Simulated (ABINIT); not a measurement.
# Excitons of CdTe (F-43m) on ever denser meshes, part 3 of 3

Aim: the absorption spectrum of CdTe (F-43m) with electron-hole interaction, and what each part of the kernel does.

ABINIT 10.8.3; PBE and many-body steps on it, plane waves. Known limits of the many-body steps: not at the basis limit; mesh may overstate the screening; no spin-orbit coupling; coarse k mesh; bindings not settled in the k mesh.

So far. Step 10 (k mesh (8×8×8)): The lowest state lies at 1.490 eV, 0.048 eV under the direct gap. Step 11 (Empty states on the mesh, 10×10×10 mesh, 34 bands): On this mesh the gap is 0.770 eV.

## (12) k mesh (10×10×10)

This step: Bethe-Salpeter equation on PBE with a scissors shift, plane waves, norm-conserving pseudopotentials.

Contents of run.abi:

```
acell 3*1.0 Angstrom
rprim 
  0.000000000000 3.240000000000 3.240000000000
  3.240000000000 0.000000000000 3.240000000000
  3.240000000000 3.240000000000 0.000000000000
ntypat 2
znucl 48 52
natom 2
typat 1 2
xred 
  0.000000000000 0.000000000000 0.000000000000
  0.250000000000 0.250000000000 0.250000000000
pp_dirpath "pseudos"
pseudos "Cd.upf, Te.upf"
ecut 47
ngkpt 10 10 10
nshiftk 1
shiftk 0 0 0
kptopt 1
chksymbreak 0
istwfk *1
occopt 1
irdwfk 1
optdriver 99
bs_calctype 1
mbpt_sciss 0.768 eV
bs_loband 20
nband 23
bs_exchange_term 1
bs_coulomb_term 21
bs_coupling 0
bs_algorithm 1
bs_freq_mesh 0 5 0.05 eV
zcut 0.1 eV
ecuteps 3
ecutwfn 23.5
inclvkb 2
mdf_epsinf 25.82
irdden 1
indata_prefix "in"
outdata_prefix "out"
tmpdata_prefix "tmp"
```

Started as:

```sh
$ OMP_NUM_THREADS=1 mpirun -n 4 abinit run.abi > log
```

Numbers of over 12 decimals in the logs are rounded to 6 here.

What it wrote:

```text
.Version 10.8.3 of ABINIT. v10.8.2 released Aug 2026.

 Symmetries : space group F-4 3 m (#216); Bravais cF (face-center cubic)
[... echo of the input left out ...]
== DATASET  1 ==================================================================
-   mpi_nproc: 4, omp_nthreads: 1 (-1 if OMP is not activated)

--- !DatasetInfo
iteration_state: {dtset: 1, }
dimensions: {natom: 2, nkpt: 47, mband: 23, nsppol: 1, nspinor: 1, nspden: 1, mpw: 2533, }
cutoff_energies: {ecut:  23.5, pawecutdg:  -1.0, }
[...]
Writing KS-RPA macroscopic dielectric function without local fields to file: out_RPA_NLF_MDF
 Writing GW-RPA macroscopic dielectric function without local fields to file: out_GW_NLF_MDF
 Writing EXC Macroscopic dielectric function to file: out_EXC_MDF

== END DATASET(S) ==============================================================
================================================================================

 -outvars: echo values of variables after computation  --------
           etotal      0.0000000000E+00
            nband          23
             nkpt          47
          spgroup         216
 [... the other variables as echoed above ...]

 Calculation completed.
```

The job ended after 5.1 min (4 MPI ranks of Arm Neoverse V1, shared host; peak memory 1.7 GiB).

This step gave:

```
direct gap of the transition levels                            : 1.538 eV
transitions in the window                                      : 3000
first strong exciton (over a fiftieth of the strongest listed) : 1.500 eV
lowest state                                                   : 1.500 eV
binding of the lowest state below the direct gap               : 0.03832 eV
Coulomb term of one mesh cell                                  : 0.03880 eV
```

The binding is 0.99 times the screened Coulomb term of one mesh cell (0.04 eV), so it is not shown settled.

The lowest state lies at 1.500 eV, 0.038 eV under the direct gap.

Mean over the three Cartesian directions of q; broadening 0.1 eV; transition window only. Limits: finite bands, cutoff and mesh; no spin-orbit coupling; exciton not shown settled in the k mesh. The ε₂ by photon energy; read off at these points:

| photon energy (eV) | BSE | no electron-hole interaction | Kohn-Sham, no shift |
| --- | --- | --- | --- |
| 0.00 | 0 | 0 | 0 |
| 0.15 | 0.0174 | 0.0157 | 0.0752 |
| 0.35 | 0.0428 | 0.0384 | 0.232 |
| 0.50 | 0.0656 | 0.0586 | 0.531 |
| 0.70 | 0.107 | 0.0944 | 2.76 |
| 0.85 | 0.155 | 0.135 | 2.59 |
| 1.05 | 0.279 | 0.234 | 0.722 |
| 1.20 | 0.524 | 0.414 | 0.659 |
| 1.40 | 2.24 | 1.49 | 1.47 |
| 1.50 | 4.35 | 3.62 | 3.33 |
| 1.55 | 3.52 | 4.09 | 4.49 |
| 1.70 | 1.10 | 1.33 | 2.06 |
| 1.90 | 0.723 | 0.664 | 1.88 |
| 2.05 | 1.07 | 0.828 | 3.45 |
| 2.25 | 4.45 | 2.88 | 4.80 |
| 2.30 | 5.01 | 4.19 | 4.43 |
| 2.40 | 2.66 | 3.37 | 4.20 |
| 2.60 | 1.90 | 1.55 | 8.33 |
| 2.75 | 3.68 | 2.85 | 7.81 |
| 2.95 | 5.27 | 4.56 | 6.53 |
| 3.10 | 4.58 | 4.09 | 8.31 |
| 3.30 | 9.37 | 7.71 | 8.95 |
| 3.45 | 8.58 | 8.38 | 6.25 |
| 3.60 | 6.17 | 6.38 | 5.47 |
| 3.80 | 8.15 | 6.78 | 7.67 |
| 3.90 | 10.4 | 9.13 | 8.75 |
| 3.95 | 10.2 | 10.2 | 9.63 |
| 4.15 | 6.06 | 7.24 | 9.55 |
| 4.30 | 5.26 | 5.82 | 8.95 |
| 4.50 | 7.07 | 6.78 | 10.8 |
| 4.65 | 8.53 | 8.49 | 7.51 |
| 4.75 | 9.56 | 10.1 | 9.22 |
| 4.85 | 8.93 | 9.92 | 7.32 |
| 5.00 | 8.00 | 8.37 | 6.45 |

The window of bands is narrower than in the first exciton run, so this row is not like for like with it.

## (13) Empty states on the mesh, 12×12×12 mesh, 34 bands

This step: DFT, PBE, plane waves, norm-conserving pseudopotentials.

Contents of run.abi:

```
acell 3*1.0 Angstrom
rprim 
  0.000000000000 3.240000000000 3.240000000000
  3.240000000000 0.000000000000 3.240000000000
  3.240000000000 3.240000000000 0.000000000000
ntypat 2
znucl 48 52
natom 2
typat 1 2
xred 
  0.000000000000 0.000000000000 0.000000000000
  0.250000000000 0.250000000000 0.250000000000
pp_dirpath "pseudos"
pseudos "Cd.upf, Te.upf"
ecut 47
ngkpt 12 12 12
nshiftk 1
shiftk 0 0 0
kptopt 1
chksymbreak 0
iscf -2
irdden 1
istwfk *1
nband 34
nbdbuf 4
tolwfr 1e-09
nstep 60
prtvol 0
indata_prefix "in"
outdata_prefix "out"
tmpdata_prefix "tmp"
```

What it wrote:

```text
.Version 10.8.3 of ABINIT. v10.8.2 released Aug 2026.

 Symmetries : space group F-4 3 m (#216); Bravais cF (face-center cubic)
[... echo of the input left out ...]
== DATASET  1 ==================================================================
-   mpi_nproc: 4, omp_nthreads: 1 (-1 if OMP is not activated)

--- !DatasetInfo
iteration_state: {dtset: 1, }
dimensions: {natom: 2, nkpt: 72, mband: 34, nsppol: 1, nspinor: 1, nspden: 1, mpw: 7120, }
cutoff_energies: {ecut:  47.0, pawecutdg:  -1.0, }
[...]
-0.10626   -0.09670   -0.09670    0.19822    0.19822    0.19822    0.22653    0.36807
   0.36807    0.36807    0.47246    0.54635    0.54635    0.56860    0.56860    0.56860
   0.65918    0.89603
 prteigrs : prtvol=0 or 1, do not print more k-points.

== END DATASET(S) ==============================================================
================================================================================

 -outvars: echo values of variables after computation  --------
            nband          34
             nkpt          72
          spgroup         216
 [... the other variables as echoed above ...]

 Calculation completed.
```

It took 92 s on 4 MPI ranks; peak memory 0.56 GiB.

Numbers from this step:

```
gap                                                           : 0.7704 eV
k of the valence top                                          : 0, 0, 0
k of the conduction bottom                                    : 0, 0, 0
least direct gap                                              : 0.7704 eV
k points computed                                             : 72
lowest point of the top converged band, above the valence top : 9.780 eV
```

On this mesh the gap is 0.770 eV.

## (14) k mesh (12×12×12)

This step: Bethe-Salpeter equation on PBE with a scissors shift, plane waves, norm-conserving pseudopotentials.

run.abi: that of step 13 with these lines changed.

```diff
@@ -20,10 +20,21 @@
 chksymbreak 0
-iscf -2
+istwfk *1
+occopt 1
+irdwfk 1
+optdriver 99
+bs_calctype 1
+mbpt_sciss 0.768 eV
+bs_loband 20
+nband 23
+bs_exchange_term 1
+bs_coulomb_term 21
+bs_coupling 0
+bs_algorithm 1
+bs_freq_mesh 0 5 0.05 eV
+zcut 0.1 eV
+ecuteps 3
+ecutwfn 23.5
+inclvkb 2
+mdf_epsinf 25.82
 irdden 1
-istwfk *1
-nband 34
-nbdbuf 4
-tolwfr 1e-09
-nstep 60
-prtvol 0
 indata_prefix "in"
```

What it wrote:

```text
.Version 10.8.3 of ABINIT. v10.8.2 released Aug 2026.

 Symmetries : space group F-4 3 m (#216); Bravais cF (face-center cubic)
[... echo of the input left out ...]
== DATASET  1 ==================================================================
-   mpi_nproc: 4, omp_nthreads: 1 (-1 if OMP is not activated)

--- !DatasetInfo
iteration_state: {dtset: 1, }
dimensions: {natom: 2, nkpt: 72, mband: 23, nsppol: 1, nspinor: 1, nspden: 1, mpw: 2529, }
cutoff_energies: {ecut:  23.5, pawecutdg:  -1.0, }
[...]
Writing KS-RPA macroscopic dielectric function without local fields to file: out_RPA_NLF_MDF
 Writing GW-RPA macroscopic dielectric function without local fields to file: out_GW_NLF_MDF
 Writing EXC Macroscopic dielectric function to file: out_EXC_MDF

== END DATASET(S) ==============================================================
================================================================================

 -outvars: echo values of variables after computation  --------
           etotal      0.0000000000E+00
            nband          23
             nkpt          72
          spgroup         216
 [... the other variables as echoed above ...]

 Calculation completed.
```

Wall time 18 min (4 MPI ranks); peak memory 2.5 GiB.

Numbers from this step:

* direct gap of the transition levels: 1.538 eV
* transitions in the window: 5184
* first strong exciton (over a fiftieth of the strongest listed): 1.506 eV
* lowest state: 1.506 eV
* binding of the lowest state below the direct gap: 0.03202 eV
* Coulomb term of one mesh cell: 0.03234 eV

The binding is 0.99 times the screened Coulomb term of one mesh cell (0.03 eV), so it is not shown settled.

The lowest state lies at 1.506 eV, 0.032 eV under the direct gap.

The window of bands is narrower than in the first exciton run, so this row is not like for like with it.

## (15) Triplet (no exchange term)

run.abi: that of step 14 with these lines changed.

```diff
@@ -15,3 +15,3 @@
 ecut 47
-ngkpt 12 12 12
+ngkpt 4 4 4
 nshiftk 1
@@ -27,5 +27,5 @@
 bs_loband 20
-nband 23
-bs_exchange_term 1
-bs_coulomb_term 21
+nband 24
+bs_exchange_term 0
+bs_coulomb_term 11
 bs_coupling 0
@@ -37,4 +37,3 @@
 inclvkb 2
-mdf_epsinf 25.82
-irdden 1
+irdscr 1
 indata_prefix "in"
```

What it wrote:

```text
.Version 10.8.3 of ABINIT. v10.8.2 released Aug 2026.

 Symmetries : space group F-4 3 m (#216); Bravais cF (face-center cubic)
[... echo of the input left out ...]
== DATASET  1 ==================================================================
-   mpi_nproc: 4, omp_nthreads: 1 (-1 if OMP is not activated)

--- !DatasetInfo
iteration_state: {dtset: 1, }
dimensions: {natom: 2, nkpt: 8, mband: 24, nsppol: 1, nspinor: 1, nspden: 1, mpw: 2525, }
cutoff_energies: {ecut:  23.5, pawecutdg:  -1.0, }
[...]
Writing KS-RPA macroscopic dielectric function without local fields to file: out_RPA_NLF_MDF
 Writing GW-RPA macroscopic dielectric function without local fields to file: out_GW_NLF_MDF
 Writing EXC Macroscopic dielectric function to file: out_EXC_MDF

== END DATASET(S) ==============================================================
================================================================================

 -outvars: echo values of variables after computation  --------
           etotal      0.0000000000E+00
            nband          24
             nkpt           8
          spgroup         216
 [... the other variables as echoed above ...]

 Calculation completed.
```

Run time: 7 s. Hardware: 4 MPI ranks; peak memory 0.46 GiB.

The lowest triplet lies at 1.431 eV; without spin-orbit coupling triplets are dark, so no spectrum is read.

## (16) Window without empty bands

run.abi: that of step 15 with these lines changed.

```diff
@@ -27,4 +27,4 @@
 bs_loband 20
-nband 24
-bs_exchange_term 0
+nband 22
+bs_exchange_term 1
 bs_coulomb_term 11
@@ -33,3 +33,3 @@
 bs_freq_mesh 0 5 0.05 eV
-zcut 0.1 eV
+zcut 0.15 eV
 ecuteps 3
```

What it wrote:

```text
.Version 10.8.3 of ABINIT. v10.8.2 released Aug 2026.

 Symmetries : space group F-4 3 m (#216); Bravais cF (face-center cubic)
================================================================================
 Values of the parameters that define the memory need of the present run
     intxc =       0    ionmov =       0      iscf =       7    lmnmax =       8
     lnmax =       8     mgfft =      40  mpssoang =       4    mqgrid =    3001
     natom =       2  nloc_mem =       1    nspden =       1   nspinor =       1
    nsppol =       1      nsym =      24    n1xccc =    2501    ntypat =       2
    occopt =       1   xclevel =       2
-    mband =          22        mffmem =           1         mkmem =           2
       mpw =        2525          nfft =       64000          nkpt =           8
================================================================================
  Rough estimation (10% accuracy) of disk space for files :
================================================================================

--------------------------------------------------------------------------------
------------- Echo of variables that govern the present computation ------------
--------------------------------------------------------------------------------
 -outvars: echo values of preprocessed input variables --------
            acell      1.8897261259E+00  1.8897261259E+00  1.8897261259E+00 Bohr

     bs_algorithm           1
     bs_freq_mesh      0.00000000E+00  1.83746611E-01  1.83746611E-03 Hartree
        bs_loband          20
      chksymbreak           0
             ecut      2.35000000E+01 Hartree
          ecuteps      3.00000000E+00 Hartree
          ecutwfn      2.35000000E+01 Hartree
-          fftalg         312
           irdscr           1
[...]
- 48.00000  20.00000  171031                  znucl, zion, pspdat
12 -101130 2 -1 1368                          pspcod,pspxc,lmax,lloc,mmax
     nproj     2     2     2     0
  pspatm : epsatm=   19.67729986
         --- l  ekb(1:nproj) -->
[...]
pspatm: atomic psp has been read  and splines computed

- Te Generated using ONCVPSP code by D. R. Hamann
- 52.00000  24.00000  220131                  znucl, zion, pspdat
12 -101130 3 -1 1294                          pspcod,pspxc,lmax,lloc,mmax
     nproj     2     2     2     2
  pspatm : epsatm=   28.89495404
         --- l  ekb(1:nproj) -->
[...]
2   -3.247931   -0.911641
             3  -10.500497   -3.450012
 pspatm: atomic psp has been read  and splines computed

   2.13717917E+03                                ecore*ucvol(ha*bohr**3)
--------------------------------------------------------------------------------

 ==== K-mesh for the wavefunctions ====
 Number of points in the irreducible wedge :     8
 Reduced coordinates and weights :

     1)     0.00000000E+00  0.00000000E+00  0.00000000E+00       0.01563
     2)     2.50000000E-01  0.00000000E+00  0.00000000E+00       0.12500
     3)     5.00000000E-01  0.00000000E+00  0.00000000E+00       0.06250
[...]
Together with 24 symmetry operations and time-reversal symmetry
 yields    64 points in the full Brillouin Zone.

 ==== Q-mesh for the screening function ====
 Number of points in the irreducible wedge :     8
 Reduced coordinates and weights :

[...]
7)     5.00000000E-01  5.00000000E-01  0.00000000E+00       0.04688
     8)    -2.50000000E-01  5.00000000E-01  2.50000000E-01       0.09375

 Together with 24 symmetry operations and time-reversal symmetry
 yields    64 points in the full Brillouin Zone.

--- !ERROR
message: |
    BSp%nbnds cannot be smaller than homo
    while BSp%nbnds = 22 and Dtset%nelect =    44.00

--- !ERROR
message: |
    BSp%nbnds cannot be smaller than homo
    while BSp%nbnds = 22 and Dtset%nelect =    44.00

--- from the log ---
BSp%nbnds cannot be smaller than homo
    while BSp%nbnds = 22 and Dtset%nelect =    44.00
```

The job ended after 2.2 s (4 MPI ranks; peak memory 0.06 GiB).

The run stopped with an error after 2.2 s.

The program's words: BSp%nbnds cannot be smaller than homo while BSp%nbnds = 22 and Dtset%nelect =    44.00

The fault put into this input: window without empty bands.

## (17) The runs together

Times are wall times on 4 MPI ranks of Arm Neoverse V1, shared host, good to a factor of about two.

| run | mesh | transitions | broadening (eV) | direct gap (eV) | lowest state (eV) | binding (eV) | mesh cell's term (eV) | tallest peak (eV) | height | time |
| --- | --- | --- | --- | --- | --- | --- | --- | --- | --- | --- |
| excitons | 4×4×4 | 384 | 0.1 | 1.538 | 1.445 | 0.093 | 0.097 | 1.45 | 70.6 | 7 s |
| model screening | 4×4×4 | 192 | 0.1 | 1.538 | 1.452 | 0.086 | 0.097 | 1.45 | 64.2 | 5 s |
| k mesh (6×6×6) | 6×6×6 | 648 | 0.1 | 1.538 | 1.476 | 0.062 | 0.065 | 1.50 | 18.1 | 16 s |
| k mesh (8×8×8) | 8×8×8 | 1536 | 0.1 | 1.538 | 1.490 | 0.048 | 0.049 | - | - | 76 s |
| k mesh (10×10×10) | 10×10×10 | 3000 | 0.1 | 1.538 | 1.500 | 0.038 | 0.039 | 3.90 | 10.4 | 5.1 min |
| k mesh (12×12×12) | 12×12×12 | 5184 | 0.1 | 1.538 | 1.506 | 0.032 | 0.032 | - | - | 18 min |
| triplet (no exchange term) | 4×4×4 | 384 | 0.1 | 1.538 | 1.431 | 0.107 | 0.097 | - | - | 7 s |

## (18) Results

```
excitons                   : lowest state 1.445 eV (not settled in the k mesh)
model screening            : lowest state 1.452 eV (not settled in the k mesh)
k mesh (6×6×6)             : lowest state 1.476 eV (not settled in the k mesh)
k mesh (8×8×8)             : lowest state 1.490 eV (not settled in the k mesh)
k mesh (10×10×10)          : lowest state 1.500 eV (not settled in the k mesh)
k mesh (12×12×12)          : lowest state 1.506 eV (not settled in the k mesh)
triplet (no exchange term) : lowest state 1.431 eV (not settled in the k mesh)
```

On the 4×4×4 mesh the lowest exciton lies at 1.445 eV, 0.093 eV below the direct gap; one cell of the mesh carries a screened Coulomb term of 0.10 eV, so this binding is not shown settled. Between the two densest meshes the binding falls by 0.97 of the fall in the mesh cell's term (the screened Coulomb energy of a charge repeated on the supercell that the mesh stands for). The binding is still 1.0 times that term, so the mesh does not resolve the exciton and no limit can be drawn. Model screening, against «excitons (4×4×4)»: the lowest state moves by +0.007 eV (keys changed: nband, bs_coulomb_term, irdscr, mdf_epsinf and irdden). k mesh (6×6×6), against «model screening (4×4×4)»: the lowest state moves by +0.024 eV (keys changed: ngkpt). k mesh (8×8×8), against «k mesh (6×6×6)»: the lowest state moves by +0.014 eV (keys changed: ngkpt). k mesh (10×10×10), against «k mesh (8×8×8)»: the lowest state moves by +0.009 eV (keys changed: ngkpt). k mesh (12×12×12), against «k mesh (10×10×10)»: the lowest state moves by +0.006 eV (keys changed: ngkpt). Triplet (no exchange term), against «excitons (4×4×4)»: the lowest state moves by −0.014 eV (keys changed: bs_exchange_term). Triplets are dark. Lines within a few meV of each other can be one level split by numerical noise, or distinct levels. Screening is static and electronic alone, and only transitions inside the band window count. The many-body steps are scalar-relativistic: spin-orbit coupling is not in them.

[Paths, hosts, dates, memory and timing lines, banners, echoed tables and standing remarks are left out of the program output.]

[Logs are printed without paths, hosts, clocks, repeated set-up lines and the standing remarks that a program may print on its own settings, such as how far it seeks lower states.]

[Runs of the session that timed out or met a known fault of the program may be left out.]

[Hosts, paths, dates, database ids (printed as entryN), source tags and the programs' standing remarks are cut or masked in the printed files.]

[G0W0 gaps are taken among the corrected bands and points alone; a level outside them can change the order at an edge.]

[Where the unnamed code stands beside ABINIT at settings called matched, ABINIT's density can come from a denser mesh and the files from another edition; pairs whose starting gaps differed by over 0.03 eV were left out, so agreement reads better than it is.]
